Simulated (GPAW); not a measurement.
# Nd2O3: which magnetic order is lowest, part 2 of 2

Wanted: the moments of Nd2O3 and the energy of each order that was tried.

GPAW 26.7.0; PBE with U = 6 eV on Nd f; plane waves with GPAW's PAW setups, scalar-relativistic.

So far. Step 2 (Order 1, typed as ferro ++): After 38 cycles the largest moment stands at 2.93 μB. Step 3 (Run 2 (antiferro +-)): It lies 0.376 meV a seeded atom under the first start, and its largest moment is 2.93 μB against 2.93 μB.

## 4. Run 3 (antiferro q=(0,0,1/2) +-+-)

Reversing part of the moments tests the sign of the couplings between them.

The cell is doubled to 10 atoms to hold this order. Its mesh is chosen so that both cells sample the same points.

order3.py

```python
import json
import numpy as np
from ase import Atoms
from ase.parallel import paropen, parprint
from gpaw import GPAW

atoms = Atoms(['Nd', 'Nd', 'Nd', 'Nd', 'O', 'O', 'O', 'O', 'O', 'O'],
    cell=[[3.84716233, 0.0, 0.0],
         [-1.92358116, 3.33174031, 0.0],
         [0.0, 0.0, 12.04083086]],
    scaled_positions=[[0.66666667, 0.33333333, 0.37606997],
         [0.66666667, 0.33333333, 0.87606997],
         [0.33333333, 0.66666667, 0.12393003],
         [0.33333333, 0.66666667, 0.62393003],
         [0.66666667, 0.33333333, 0.17741858],
         [0.66666667, 0.33333333, 0.67741858],
         [0.33333333, 0.66666667, 0.32258142],
         [0.33333333, 0.66666667, 0.82258142],
         [0.0, 0.0, 0.0],
         [0.0, 0.0, 0.5]],
    pbc=True,
    magmoms=[3.0, -3.0, 3.0, -3.0, 0.0, 0.0, 0.0, 0.0, 0.0, 0.0])
atoms.calc = GPAW(mode={'name': 'pw', 'ecut': 700},
    xc='PBE',
    kpts={'size': (8, 8, 3), 'gamma': True},
    occupations={'name': 'fermi-dirac', 'width': 0.1},
    convergence={'density': 1e-05, 'energy': 1e-05},
    maxiter=200,
    setups={'Nd': ':f,6.0'},
    symmetry={'tolerance': 1e-4},
    txt='order3.txt')
e = atoms.get_potential_energy(force_consistent=True)
res = {'free_energy': e, 'energy_sigma0': atoms.get_potential_energy(), 'fermi_energy': atoms.calc.get_fermi_level()}
res['moments'] = atoms.get_magnetic_moments().tolist()
res['total'] = atoms.get_magnetic_moment()
parprint('site moments (muB):', np.round(res['moments'], 3))
parprint(f"total moment: {res['total']:.3f} muB")
parprint(f'free energy: {e:.6f} eV')
atoms.calc.write('order3.gpw')
with paropen('results.json', 'w') as f:
    json.dump(res, f)
```

Command:

```
$ OMP_NUM_THREADS=1 mpirun -n 4 gpaw python order3.py > order3.log
```

Numbers of over 12 decimals in the logs are rounded to 6 here.

The program printed:

```text
site moments (muB): [ 2.933 -2.933  2.933 -2.933 -0.023  0.023 -0.023  0.023 -0.    -0.   ]
total moment: 0.000 muB
free energy: -83.275895 eV

--- order3.txt ---
Input parameters:
  mode=PW(ecut=700),
  convergence={'density': 1e-05, 'energy': 1e-05},
  kpts=MonkhorstPack(size=(8, 8, 3), gamma=True),
  maxiter=200,
  occupations=Occupations(name='fermi-dirac', width=0.1),
  setups={'Nd': ':f,6.0'},
[...]
|         53 |        12.619 |     0.000 |        12.619 |     0.000 |
|        ... |               |           |               |           |
|         59 |        13.484 |     0.000 |        13.484 |     0.000 |

Gap: 3.686 eV
Transition (v -> c):
  (s=0, k=0, n=45, [0.00, 0.00, 0.00]) -> (s=1, k=23, n=46, [0.50, 0.50, 0.00])
Direct/indirect transitions are different
Direct gap: 3.957 eV
Transition at: (s=0->1, k=23, n=45, [0.50, 0.50, 0.00])

[key lines of the parts left out:]
Free energy:     -83.275895
Converged in 42 steps
dipole moment: (-10.812835, -18.728380, -33.841906)  # |e|*Ang
Fermi level: 9.907
```

Run time: 6.1 min. Hardware: 4 MPI ranks of Arm Neoverse V2, shared host; peak memory 1.7 GiB; 24 min of CPU time.

Spin moment in the augmentation sphere by atom:

| atom | spin moment in the augmentation sphere (μB) |
| --- | --- |
| Nd1 | 2.93 |
| Nd2 | -2.93 |
| Nd3 | 2.93 |
| Nd4 | -2.93 |
| O5 | -0.02 |
| O6 | 0.02 |
| O7 | -0.02 |
| O8 | 0.02 |
| O9 | 0.00 |
| O10 | 0.00 |

Read from the output:

| Quantity | Value |
| --- | --- |
| magnetization | 0 μB |
| final state | antiferromagnetic |

It lies 0.173 meV a seeded atom under the first start, and its largest moment is 2.93 μB against 2.93 μB.

## 5. Start 4: antiferro q=(0,0,1/2) +--+

Reversing part of the moments tests the sign of the couplings between them.

This order needs a doubled cell of 10 atoms. Its mesh is chosen so that both cells sample the same points.

order4.py is the script of step 4 with these lines changed:

```diff
@@ -21,3 +21,3 @@
     pbc=True,
-    magmoms=[3.0, -3.0, 3.0, -3.0, 0.0, 0.0, 0.0, 0.0, 0.0, 0.0])
+    magmoms=[3.0, -3.0, -3.0, 3.0, 0.0, 0.0, 0.0, 0.0, 0.0, 0.0])
 atoms.calc = GPAW(mode={'name': 'pw', 'ecut': 700},
@@ -30,3 +30,3 @@
     symmetry={'tolerance': 1e-4},
-    txt='order3.txt')
+    txt='order4.txt')
 e = atoms.get_potential_energy(force_consistent=True)
@@ -38,3 +38,3 @@
 parprint(f'free energy: {e:.6f} eV')
-atoms.calc.write('order3.gpw')
+atoms.calc.write('order4.gpw')
 with paropen('results.json', 'w') as f:
```

Command:

```
$ OMP_NUM_THREADS=1 mpirun -n 4 gpaw python order4.py > order4.log
```

The program printed:

```text
site moments (muB): [ 2.934 -2.934 -2.934  2.934  0.015 -0.015 -0.015  0.015  0.022 -0.022]
total moment: -0.000 muB
free energy: -83.277024 eV

--- order4.txt ---
Input parameters:
  mode=PW(ecut=700),
  convergence={'density': 1e-05, 'energy': 1e-05},
  kpts=MonkhorstPack(size=(8, 8, 3), gamma=True),
  maxiter=200,
  occupations=Occupations(name='fermi-dirac', width=0.1),
  setups={'Nd': ':f,6.0'},
[...]
|         53 |        12.649 |     0.000 |        12.649 |     0.000 |
|        ... |               |           |               |           |
|         59 |        13.527 |     0.000 |        13.527 |     0.000 |

Gap: 3.671 eV
Transition (v -> c):
  (s=0, k=0, n=45, [0.00, 0.00, 0.00]) -> (s=0, k=23, n=46, [0.50, 0.50, 0.00])
Direct/indirect transitions are different
Direct gap: 3.908 eV
Transition at: (s=1->0, k=23, n=45, [0.50, 0.50, 0.00])

[key lines of the parts left out:]
Free energy:     -83.277024
Converged in 44 steps
dipole moment: (-10.812808, -18.728333, -33.841820)  # |e|*Ang
Fermi level: 9.886
```

Run time: 6.9 min. Hardware: 4 MPI ranks; peak memory 1.6 GiB; 28 min of CPU time.

Read from the output:

| Quantity | Value |
| --- | --- |
| magnetization | 0 μB |
| final state | antiferromagnetic |
| largest moment | 2.934 μB |

It lies 0.455 meV a seeded atom under the first start, and its largest moment is 2.93 μB against 2.93 μB.

## 6. Start 5: no spin polarisation

A run without seeds gives the energy of the state without moments.

nospin.py

```python
import json
import numpy as np
from ase import Atoms
from ase.parallel import paropen, parprint
from gpaw import GPAW

atoms = Atoms(['Nd', 'Nd', 'O', 'O', 'O'],
    cell=[[3.84716233, 0.0, 0.0],
         [-1.92358116, 3.33174031, 0.0],
         [0.0, 0.0, 6.02041543]],
    scaled_positions=[[0.66666667, 0.33333333, 0.75213994],
         [0.33333333, 0.66666667, 0.24786006],
         [0.66666667, 0.33333333, 0.35483716],
         [0.33333333, 0.66666667, 0.64516284],
         [0.0, 0.0, 0.0]],
    pbc=True)
atoms.calc = GPAW(mode={'name': 'pw', 'ecut': 700},
    xc='PBE',
    kpts={'size': (8, 8, 6), 'gamma': True},
    occupations={'name': 'fermi-dirac', 'width': 0.1},
    convergence={'density': 1e-05, 'energy': 1e-05},
    maxiter=200,
    setups={'Nd': ':f,6.0'},
    symmetry={'tolerance': 1e-4},
    txt='nospin.txt')
e = atoms.get_potential_energy(force_consistent=True)
res = {'free_energy': e, 'energy_sigma0': atoms.get_potential_energy(), 'fermi_energy': atoms.calc.get_fermi_level()}
parprint(f'free energy: {e:.6f} eV')
atoms.calc.write('nospin.gpw')
with paropen('results.json', 'w') as f:
    json.dump(res, f)
```

Command:

```
$ OMP_NUM_THREADS=1 mpirun -n 4 gpaw python nospin.py > nospin.log
```

The program printed:

```text
free energy: -32.941648 eV

--- nospin.txt ---
Input parameters:
  mode=PW(ecut=700),
  convergence={'density': 1e-05, 'energy': 1e-05},
  kpts=MonkhorstPack(size=(8, 8, 6), gamma=True),
  maxiter=200,
  occupations=Occupations(name='fermi-dirac', width=0.1),
  setups={'Nd': ':f,6.0'},
  symmetry=Symmetry(tolerance=0.0001),
  xc=XC(name='PBE')

Diagonalizing LCAO Hamiltonian
Converting LCAO to pw mode

         O   Nd

[...]
|        ... |               |           |
|         14 |         5.429 |     2.000 |
|         15 |         5.524 |     2.000 |
|         16 |         5.983 |     2.000 |
|         17 |         7.085 |     2.000 |
[...]
|         27 |        12.946 |     0.000 |
|         28 |        13.256 |     0.000 |
|         29 |        13.256 |     0.000 |
|        ... |               |           |
|         31 |        13.331 |     0.000 |

No gap
No difference between direct/indirect transitions

[key lines of the parts left out:]
Free energy:     -32.941648
Converged in 39 steps
dipole moment: (-5.408112, -9.367124, -16.926283)  # |e|*Ang
Fermi level: 9.258
```

Wall time 94 s (4 MPI ranks); peak memory 1 GiB; 6.3 min of CPU time.

This step gave:

```
final state : non-magnetic (no spin polarisation)
```

It lies 4348 meV a seeded atom over the first start.

## 7. Ranking

These are free energies at a smearing of 0.1 eV, so its entropy term is in the differences. They are divided by the number of seeded atoms, so that cells of unlike size compare. Wavevectors q in the names are fractions of the reciprocal vectors of the first run's cell.

Orders:

| start | final state | typed order kept | energy over the lowest (meV a seeded atom) | largest site moment (μB) | net moment (μB a primitive cell) | mesh matched | CPU time (s) |
| --- | --- | --- | --- | --- | --- | --- | --- |
| ferro ++ | ferromagnetic | yes | 0.4555 | 2.934 | 6 | yes | 701.1 |
| antiferro +- | antiferromagnetic | yes | 0.07929 | 2.933 | 0 | yes | 565.2 |
| antiferro q=(0,0,1/2) +-+- | antiferromagnetic | yes | 0.2823 | 2.933 | 0 | yes | 1458 |
| antiferro q=(0,0,1/2) +--+ | antiferromagnetic | yes | 0 | 2.934 | 0 | yes | 1658 |
| no spin polarisation | non-magnetic | - | 4348 | 0 | 0 | yes | 376.1 |

## 8. Outcome

| Property | Result |
| --- | --- |
| lowest state found | antiferromagnetic (typed antiferro q=(0,0,1/2) +--+) |
| largest site moment | 2.93 μB |
| next state | antiferromagnetic, 0.0793 meV a seeded atom higher |
| run without spin seeds, over the lowest | 4348 meV a seeded atom |

**Reading.** The lowest state found is antiferromagnetic, reached from the start antiferro q=(0,0,1/2) +--+, with moments up to 2.93 μB. The two lowest states lie so close that the mesh, the functional or spin–orbit coupling could swap them. Under a U a spinless open shell is left with part-filled orbitals, which the U penalises, so its energy is no clean measure of what the moments gain. This is the lowest of 5 finished starts, no proof of the ground state. Open f shells have many stationary orbital fillings, so the state need not be the lowest, and spin-only moments miss the orbital part.

[Logs and program files are shortened in this print: banners, set-up blocks, solver, clock and traceback lines can be left out without a mark of their own.]

[Logs are printed without paths, hosts, clocks, repeated set-up lines and the standing remarks that a program may print on its own settings, such as how far it seeks lower states.]

[Hosts, paths, dates, database ids (printed as entryN), source tags and the programs' standing remarks are cut or masked in the printed files.]

[Where a cell is said to come from a database of computed structures, the database is the Materials Project.]
